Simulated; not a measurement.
## Formation energy and levels of the substitutional impurity Sc_Mg in MgF2 (P4_2/mnm)

Wanted: the transition levels of a substitutional impurity in MgF2 (P4_2/mnm), from a cell of 72 host atoms with 1 Mg taken out and 1 Sc put in.

Main program and level: unnamed code; place-levels on PBEsol runs: charge-transition levels and formation energies with image-charge correction and potential alignment at the atomic sites; PAW set soft_1.

## Step 1: Starting point

The cell holds 72 atoms: 23 Mg, 48 F and 1 Sc. Cell: a = 9.279 Å, b = 9.279 Å, c = 9.191 Å, α = 90.0°, β = 90.0°, γ = 90.0°. It derives from MgF2 (space group P4_2/mnm). Nearest the centre at fractional (0.500, 0.500, 0.667): Sc68 at 0.00 Å, F15 at 1.99 Å, F71 at 1.99 Å, F28 at 2.00 Å, F54 at 2.00 Å, F34 at 2.00 Å, F48 at 2.00 Å, Mg62 at 3.06 Å.

Screening for the image-charge correction: ε∞ = (2.03, 2.03, 2.06), ε0 = (5.73, 5.73, 4.84), from a response run on this crystal (DFPT, PBEsol) at that run's own cell.

The cell's shortest repeat is 9.2 Å.

## Step 2: Charge states

A transition level is the Fermi level at which two charge states cost the same, so each charge needs its own total energy, at its own relaxed structure.

Random displacements of about 0.05 Å break the site symmetry at the start, so that the relaxation can reach a distorted minimum if there is one. Forces are taken at one point at (¼, ¼, ¼). The cell holds 1 electron more than the neutral one, with a uniform background that keeps it neutral on the whole.

The sampling was tested on the host first: at the k-points planned (1x1x1 shifted 0.25 0.25 0.25) its energy lies 0.000 eV an atom from the dense-mesh value, under the bound of 0.02 eV set for this test; that bounds the host's error, not the defect's.

One state's input; the others differ in charge, spin, start and seed, and in occupations where the table says so.

Contents of qm1.relax/input.yaml:

```yaml
crystal:
  lattice:
    - [9.27873723, 0.0, 0.0]
    - [0.0, 9.27873723, 0.0]
    - [0.0, 0.0, 9.19092355]
  atoms:
    - { symbol: Mg, position: [0.25, 0.25, 0.16666667] }
    - { symbol: Mg, position: [0.0, 0.0, 0.0] }
[... 4 atom lines left out ...]
    - { symbol: Mg, position: [0.25, 0.25, 0.5] }
[... 5 atom lines left out ...]
    - { symbol: Mg, position: [0.25, 0.25, 0.83333333] }
[... 1 atom line left out ...]
    - { symbol: F, position: [0.34826869, 0.34826869, 0.66666667] }
[... 9 atom lines left out ...]
    - { symbol: Mg, position: [0.25, 0.75, 0.5] }
[... 2 atom lines left out ...]
    - { symbol: F, position: [0.40173131, 0.59826869, 0.5] }
[... 4 atom lines left out ...]
    - { symbol: F, position: [0.34826869, 0.84826869, 0.66666667] }
    - { symbol: F, position: [0.40173131, 0.59826869, 0.83333333] }
    - { symbol: F, position: [0.15173131, 0.65173131, 0.66666667] }
[... 7 atom lines left out ...]
    - { symbol: Mg, position: [0.75, 0.25, 0.5] }
[... 4 atom lines left out ...]
    - { symbol: F, position: [0.59826869, 0.40173131, 0.5] }
    - { symbol: Mg, position: [0.75, 0.25, 0.83333333] }
[... 1 atom line left out ...]
    - { symbol: F, position: [0.84826869, 0.34826869, 0.66666667] }
[... 1 atom line left out ...]
    - { symbol: F, position: [0.65173131, 0.15173131, 0.66666667] }
    - { symbol: F, position: [0.59826869, 0.40173131, 0.83333333] }
[... 1 atom line left out ...]
    - { symbol: Mg, position: [0.5, 0.5, 0.0] }
[... 4 atom lines left out ...]
    - { symbol: Mg, position: [0.75, 0.75, 0.5] }
    - { symbol: Mg, position: [0.5, 0.5, 0.33333333] }
[... 4 atom lines left out ...]
    - { symbol: Mg, position: [0.75, 0.75, 0.83333333] }
    - { symbol: Sc, position: [0.5, 0.5, 0.66666667] }
[... 2 atom lines left out ...]
    - { symbol: F, position: [0.65173131, 0.65173131, 0.66666667] }
    - { symbol: F, position: [0.59826869, 0.90173131, 0.83333333] }
  host:
    repeats: [2, 2, 3]
    atoms:
      - { symbol: Mg, position: [0.5, 0.5, 0.5] }
      - { symbol: Mg, position: [0.0, 0.0, 0.0] }
      - { symbol: F, position: [0.69653738, 0.69653738, 0.0] }
      - { symbol: F, position: [0.80346262, 0.19653738, 0.5] }
      - { symbol: F, position: [0.30346262, 0.30346262, 0.0] }
      - { symbol: F, position: [0.19653738, 0.80346262, 0.5] }
total_charge: -1
basis:
  ecutwfc: 420
  xc_grid: 2
hamiltonian:
  xc: pbesol
  pseudopotentials: { kind: paw, paw: { folder: soft_1 }, xc_functional: pbe }
kpoints:
  mp_grid: { grid: [1, 1, 1], shift: [0.25, 0.25, 0.25] }
scf:
  occupations: { method: fixed }
  max_iter: 100
output:
  forces: true
  charged_corrections:
    epsilon: [2.03, 2.03, 2.06]
    static_epsilon: [5.73, 5.73, 4.84]
    defect_position: [0.5, 0.5, 0.666667]
relax:
  f_tol: 0.02
  max_steps: 80
  random_displacement: { amplitude: 0.05, seed: 2061 }
checkpoint:
  write: "../qm1.relax.run"
  compress: false
  write_wavefunctions: true
  write_every: 100000
```

Command:

```bash
$ dft run input.yaml --threads 4 --pin off --max-ram 15073MiB --backend cpu --events-out ev --progress --plain --runs-dir out
```

Defect states can disperse in a cell of this size, so the energy is taken again at a 2×2×2 shifted mesh, on the relaxed structure.

The run of this state that the levels use, under PBEsol:

Contents of qm1.point/input.yaml:

```yaml
crystal:
  checkpoint: "../qm1.relax.run"
  host: checkpoint
total_charge: -1
basis:
  ecutwfc: 420
  xc_grid: 2
hamiltonian:
  xc: pbesol
  pseudopotentials: { kind: paw, paw: { folder: soft_1 }, xc_functional: pbe }
kpoints:
  mp_grid: { grid: [2, 2, 2], shift: [0.5, 0.5, 0.5] }
scf:
  occupations: { method: fermi_dirac, width: 0.01 }
  max_iter: 100
output:
  forces: true
  eigenvalues: true
  charged_corrections:
    epsilon: [2.03, 2.03, 2.06]
    static_epsilon: [5.73, 5.73, 4.84]
    defect_position: [0.5, 0.5, 0.666667]
  eigenstates: { localisation: true }
  populations: true
  band_densities: [{ bands: [v1, v1] }, { bands: [c1, c1] }]
  write_density: true
  write_potential: true
  volumetric_format: npy
checkpoint:
  read: "../qm1.relax.run"
  write: "../qm1.point.run"
  compress: false
  write_wavefunctions: false
  write_every: 100000
```

Relaxations under PBEsol at one point at (¼, ¼, ¼); times on 4 threads of Arm Neoverse V1, shared host:

| charge | moment (μB) | occupations | outcome | steps | largest displacement against the far atoms (Å) | time |
| --- | --- | --- | --- | --- | --- | --- |
| −1 | 0 | fixed | converged | 5 | 0.15 | 96 s |
| −1 | 2 | fixed | converged | 5 | 0.17 | 2.5 min |
| 0 | 1 | fixed | converged | 4 | 0.15 | 2.3 min |
| +1 | 0 | fixed | converged | 5 | 0.07 | 65 s |

Single points under PBEsol at a 2×2×2 shifted mesh; times on 4 threads of Arm Neoverse V1, shared host:

| charge | moment (μB) | occupations | outcome | time |
| --- | --- | --- | --- | --- |
| −1 | 0 | fermi-dirac | converged | 99 s |
| −1 | 2 | fermi-dirac | converged | 3.2 min |
| 0 | 1 | fermi-dirac | converged | 3.1 min |
| +1 | 0 | fermi-dirac | converged | 71 s |

Distances (Å) from Sc68 to the nearest atoms after relaxation with PBEsol:

| charge | moment (μB) | 1. | 2. | 3. | 4. | 5. | 6. |
| --- | --- | --- | --- | --- | --- | --- | --- |
| −1 | 0 | F 2.05 | F 2.05 | F 2.12 | F 2.12 | F 2.12 | F 2.12 |
| −1 | 2 | F 2.06 | F 2.06 | F 2.15 | F 2.15 | F 2.15 | F 2.15 |
| 0 | 1 | F 2.06 | F 2.06 | F 2.13 | F 2.13 | F 2.13 | F 2.13 |
| +1 | 0 | F 2.00 | F 2.00 | F 2.01 | F 2.01 | F 2.01 | F 2.01 |

## Step 3: place-levels, PBEsol

A charged cell interacts with its images and the background, and its potential has another zero than the host's. place-levels removes the first by a point-charge model, screened by the static dielectric constant since the ions have relaxed around the charge, and the second by comparing potentials at atoms far from the defect.

The host is a run of the defect-free crystal in the same cutoffs, grids and k-points, so that basis and sampling errors cancel in part in the differences. Its band edges come from a run of the primitive cell that searches the zone for them. The host is run in a cell of 18 atoms on a matching mesh. Chemical potentials are energies per atom of Mg (hcp) and Sc (hcp), run with the same functional and cutoff.

Contents of levels.point.yaml:

```yaml
host:
  run: host.point.run
  levels_from: { run: edges.point.run }
states: [qm1.point.run, qm1_M2.point.run, q0_M1.point.run, qp1.point.run]
geometry_from:
  qm1.point.run: qm1.relax.run
  qm1_M2.point.run: qm1_M2.relax.run
  q0_M1.point.run: q0_M1.relax.run
  qp1.point.run: qp1.relax.run
  host.point.run: host.relax.run
chemical_potentials:
  Mg:
    energy: -1912.054729
    dataset: "<sha256 of the dataset>"
  Sc:
    energy: -2111.370851
    dataset: <sha256 of the dataset>
epsilon: [2.03, 2.03, 2.06]
static_epsilon: [5.73, 5.73, 4.84]
vertical:
  - { from: qm1.point.run, to: qm1.point_neutral.run }
  - { from: qm1_M2.point.run, to: qm1_M2.point_neutral.run }
  - { from: qp1.point.run, to: qp1.point_neutral.run }
```

Command:

```bash
$ dft place-levels levels.point.yaml -- --threads 4 --pin off --max-ram 15073MiB
```

Numbers of over 12 decimals in the logs are rounded to 6 here.

Output:

```text
[... repeated set-up lines and file paths are left out, and long positions are rounded to six places ...]
(+1/0) 6.261 eV above the valence edge, 0.626 eV under the conduction edge
(0/-1) 6.887 eV above the valence edge (+7.822 eV without the band-filling correction), 0.000 eV under the conduction edge
formation energy of charge +1: -4.985 eV with the Fermi level at the valence edge
formation energy of charge 0: +1.276 eV with the Fermi level at the valence edge
formation energy of charge -1: +8.163 eV with the Fermi level at the valence edge
vertical -1 to 0: no energy, since no alignment is typed
  the change from vertical[0].from (qm1.point.run) to vertical[0].to (qm1.point_neutral.run): by its potential at epsilon [2.03, 2.03, 2.06] it stands at 0.002 0.998 0.666, with an rms radius of about 6.7 Å (4.1 4.1 3.3 Å across the planes of the cell's [...]
vertical -1 to 0: no energy, since no alignment is typed
  the change from vertical[1].from (qm1_M2.point.run) to vertical[1].to (qm1_M2.point_neutral.run): by its potential at epsilon [2.03, 2.03, 2.06] it stands at 0.498 0.500 0.667, with an rms radius of about 6.0 Å (3.6 3.6 3.3 Å across the planes of the cell's [...]
vertical +1 to 0: no energy, since no alignment is typed
  the change from vertical[2].from (qp1.point.run) to vertical[2].to (qp1.point_neutral.run): by its spins about the atoms it stands at 0.501 0.501 0.666, with an rms radius of about 3.3 Å (1.9 1.9 2.0 Å across the planes of the cell's vectors); [...]
  edges by pbesol of host.levels_from (edges.point.run), its mesh sampled to repeats of 27.57 Å (the valence edge +0.099 eV and the conduction edge -0.585 eV from those of the host's own run), gap 6.887 eV; the host is sampled to repeats of 26.12 Å
  the defect's cells are sampled to repeats of 26.12 Å, like sampling
  charge +1: -84637.2780 eV with its correction of +0.533 eV, at epsilon [5.73, 5.73, 4.84], aligned at sites: +0.1264 eV, mean over 37 atomic sites at or beyond 4.60 Å from the defect at [0.5000, 0.5000, 0.6667], with +0.000000 for the charge's moments and [...]
  charge 0: +0.000 eV for its dipole among its images, +0.000 omitted
  charge -1: -84618.7847 eV with its correction of +0.141 eV, at epsilon [5.73, 5.73, 4.84], aligned at sites: +0.2664 eV, mean over 37 atomic sites at or beyond 4.60 Å from the defect at [0.5000, 0.5000, 0.6667], with -0.014429 for the charge's moments and [...]
  charge -1: states[0] (qm1.point.run) stands 0.023 eV higher, with a moment of 0.00 μB against 2.00
  of states[3] (qp1.point.run): it parts from the run at its places by a charge that spreads by about 2 Å along one vector (1.6 Å or more is wide), by the spins about the atoms, where the cell does not tell a trapped carrier from a band state. [...]
  of states[1] (qm1_M2.point.run): it parts from the run at its places by a charge that spreads by about 3.6 Å along one vector (1.6 Å or more is wide), by its potential at epsilon [2.03, 2.03, 2.06], taken for that of held ions (one typed too small widens [...]
  of states[0] (qm1.point.run): it parts from the run at its places by a charge that spreads by about 4.1 Å along one vector (1.6 Å or more is wide), by its potential at epsilon [2.03, 2.03, 2.06], taken for that of held ions (one typed too small widens it), [...]
  of vertical[0].from (qm1.point.run): it parts from the run at its places by a charge that spreads by about 4.1 Å along one vector (1.6 Å or more is wide), by its potential at epsilon [2.03, 2.03, 2.06], taken for that of held ions (one typed too small [...]
  of vertical[1].from (qm1_M2.point.run): its moments are held at its close (magnetization.spin_locking), by a field of 0.063 eV a Bohr magneton, and its energy and levels are of the state that this holds: a run that lets them go can end lower; [...]
  of vertical[2].from (qp1.point.run): its displacements don't fall off away from the defect: farther atoms stand 0.015 Å off the host's places. [...]
  of vertical[2].to (qp1.point_neutral.run): its displacements don't fall off away from the defect: farther atoms stand 0.015 Å off the host's places. [...]
```

The job ended after 0.53 s (4 threads of Arm Neoverse V1, shared host).

Levels between the charges placed, in eV above the valence top:

|  | gap (eV) | (+1/0) | (0/−1) |
| --- | --- | --- | --- |
| PBEsol | 6.89 | 6.26 | 6.89 |

Corrections by state:

| charge | moment (μB) | image terms and alignment (eV) | band filling (eV) | ε used | over the lowest of its charge, as the program ranks them, band filling apart (eV) |
| --- | --- | --- | --- | --- | --- |
| +1 | 0.0 | 0.533 | - | principal values (4.84, 5.73, 5.73) | 0.000 |
| 0 | 1.0 | 0.000 | - | - | 0.000 |
| −1 | 2.0 | 0.141 | -0.935 | principal values (4.84, 5.73, 5.73) | 0.000 |
| −1 | 0.0 | 0.117 | - | principal values (4.84, 5.73, 5.73) | 0.023 |

The charged structures listed were also run neutral, and place-levels reads from each pair, by the potential or the spins, how wide the charge is by which they differ; that can be the carrier of either run.

| charge | rms radius (Å) | spread where it is widest against the cell (Å) | wide from (Å) | reading |
| --- | --- | --- | --- | --- |
| +1 | 3.3 | 1.97 | 1.59 | wide |
| −1 | 6.0 | 3.57 | 1.61 | wide |

The neutral runs of these pairs need not share the spin of the lowest neutral state, and very wide values only mean spread over the cell.

From the program's caveats on the states, each cut to its opening words:

- charge +1: it parts from the run at its places by a charge that spreads by about 2 Å along one vector (1.6 Å or more is wide), by the spins about the atoms, where the [...]
- charge +1: its alignment with the host at atomic sites is doubtful: the mean over the far sites moves by +0.0567 eV from their farther parts to their nearer, more than [...]
- charge +1: its displacements don't fall off away from the defect: farther atoms stand 0.015 Å off the host's places
- charge −1 (2 μB): it parts from the run at its places by a charge that spreads by about 3.6 Å along one vector (1.6 Å or more is wide), by its potential at epsilon [2.03, 2.03, [...]
- charge −1 (2 μB): a band-filling correction moves a carrier to the host's band edge, which changes its energy by -0.935 eV
- charge −1 (2 μB): its moments are held at its close (magnetization.spin_locking), by a field of 0.063 eV a Bohr magneton, and its energy and levels are of the state that this [...]
- charge −1: it parts from the run at its places by a charge that spreads by about 4.1 Å along one vector (1.6 Å or more is wide), by its potential at epsilon [2.03, 2.03, [...]

The host's formation energy from the elements is -3.531 eV per atom; it sets how far the chemical potentials can move.

Limit set by the element alone; other compounds of these elements are not counted. Chemical potentials from the elements' reference states: F 0.00 eV, Mg -10.59 eV, Sc 0.00 eV. Formation energies (F-rich), with the Fermi level at the valence top and at the conduction bottom (gap 6.89 eV):

| charge | at valence top (eV) | at conduction bottom (eV) | correction included (eV) |
| --- | --- | --- | --- |
| +1 | -15.58 | -8.69 | 0.53 |
| 0 | -9.32 | -9.32 | 0.00 |
| −1 | -2.43 | -9.32 | -0.79 |

(Fermi level (eV), lowest formation energy (eV)): (0.00, -15.58), (0.63, -14.95), (1.25, -14.33), (1.88, -13.70), (2.50, -13.08), (3.13, -12.45), (3.76, -11.82), (4.38, -11.19), (5.01, -10.57), (5.64, -9.94), (6.26, -9.32), (6.89, -9.32)

Limit set by the element alone; other compounds of these elements are not counted. Chemical potentials from the elements' reference states: Mg 0.00 eV, F -5.30 eV, Sc 0.00 eV. Formation energies (Mg-rich), with the Fermi level at the valence top and at the conduction bottom (gap 6.89 eV):

| charge | at valence top (eV) | at conduction bottom (eV) | correction included (eV) |
| --- | --- | --- | --- |
| +1 | -4.98 | 1.90 | 0.53 |
| 0 | 1.28 | 1.28 | 0.00 |
| −1 | 8.16 | 1.28 | -0.79 |

| Fermi level (eV) | lowest formation energy (eV) |
| --- | --- |
| 0.00 | -4.98 |
| 0.63 | -4.36 |
| 1.25 | -3.73 |
| 1.88 | -3.11 |
| 2.50 | -2.48 |
| 3.13 | -1.86 |
| 3.76 | -1.23 |
| 4.38 | -0.60 |
| 5.01 | 0.03 |
| 5.64 | 0.65 |
| 6.26 | 1.28 |
| 6.89 | 1.28 |

## Step 4: The same at the relaxations' own k-points

The relaxations' own energies give the levels at their sampling, for comparison.

Contents of levels.relax_mesh.yaml:

```yaml
host:
  run: host.relax.run
  levels_from: { run: edges.relax.run }
states: [qm1.relax.run, qm1_M2.relax.run, q0_M1.relax.run, qp1.relax.run]
chemical_potentials:
  Mg:
    energy: -1912.054729
    dataset: "<sha256 of the dataset>"
  Sc:
    energy: -2111.370851
    dataset: <sha256 of the dataset>
```

Command:

```bash
$ dft place-levels levels.relax_mesh.yaml -- --threads 4 --pin off --max-ram 15073MiB
```

Output:

```text
(+1/0) 6.256 eV above the valence edge, 0.631 eV under the conduction edge
[...]
formation energy of charge +1: -4.985 eV with the Fermi level at the valence edge
formation energy of charge 0: +1.271 eV with the Fermi level at the valence edge
formation energy of charge -1: +8.158 eV with the Fermi level at the valence edge
  edges by pbesol of host.levels_from (edges.relax.run), its mesh sampled to repeats of 27.57 Å (the valence edge +0.099 eV and the conduction edge -0.585 eV from those of the host's own run), gap 6.887 eV; the host is sampled to repeats of 13.06 Å
[... the lines on each state left out ...]
```

Wall time 0.18 s (4 threads).

Levels between neighbouring charges, in eV above the valence top:

|  | gap (eV) | (+1/0) | (0/−1) |
| --- | --- | --- | --- |
| one point at (¼, ¼, ¼) | 6.89 | 6.26 | 6.89 |
| a 2×2×2 shifted mesh | 6.89 | 6.26 | 6.89 |

Going from one point at (¼, ¼, ¼) to a 2×2×2 shifted mesh moves the levels that carry no band-filling term by up to 0.00 eV and formation energies against the elements by up to 0.01 eV; band-filling terms, which differ between samplings, are in these energies.

## Step 5: Summary of results

```yaml
gap_of_the_host: 6.89 eV (PBEsol)
level_plus_1_over_0: 6.26 eV above the valence top
level_0_minus_1: 6.89 eV above the valence top, at the conduction bottom (7.82 eV above the valence top without the band-filling term)
lowest_of_the_charges_placed_just_above_the_valence_top_0p02_ev: +1
lowest_of_the_charges_placed_just_below_the_conduction_bottom_0p02_ev: 0
lowest_formation_energy_at_mid_gap_of_the_charges_run_f_rich: -12.13 eV
lowest_formation_energy_at_mid_gap_of_the_charges_run_mg_rich: -1.54 eV
```

What this shows: Of the charges placed (−1, 0 and +1), the lowest changes at 6.26 eV (+1/0) above the valence top, in a gap of 6.89 eV. Charges above +1 were not placed, so these runs say nothing of levels that involve them. States placed: +1 at 0 μB; 0 at 1 μB; −1 at 2 μB and 0 μB. Other spin states or structures, where not listed, weren't placed. The program finds carriers beyond a band edge of the host and adds a band-filling term at charge −1 (-0.94 eV); steps to such a charge show no bound level, and a defect level inside a band would be read the same way. Sc is taken at its element; compounds, which aren't counted here, bound the chemical potentials and would shift these formation energies. The lowest formation energy (F-rich) is negative across the gap, so the defect would form by itself: these chemical potentials lie beyond what competing compounds allow, or the host is unstable against it. Going from one point at (¼, ¼, ¼) to a 2×2×2 shifted mesh moves the levels that carry no band-filling term by up to 0.00 eV and formation energies against the elements by up to 0.01 eV; band-filling terms, which differ between samplings, are in these energies. The program doubts the alignment of potentials for at least one state, a sign that the cell is small. What this leaves open: PBEsol makes the gap too small and tends to spread out bound carriers; where a gas molecule sets a chemical potential or the host's formation energy, its binding is uncorrected.

[Logs are printed without paths, hosts, clocks, repeated set-up lines and the standing remarks that a program may print on its own settings, such as how far it seeks lower states.]

[Hosts, paths, dates, database ids (printed as entryN), source tags and the programs' standing remarks are cut or masked in the printed files.]

[Where a table of states has a column of steps, it counts the stored structures, which are thinned; the runs took as many ionic steps or more.]

[A defect's name tells the site on which it was built; relaxed atoms can leave that site.]

[For some hosts the program warned that the k-mesh of the response run may be too coarse for force constants and the static dielectric constant; such warnings are not shown here.]
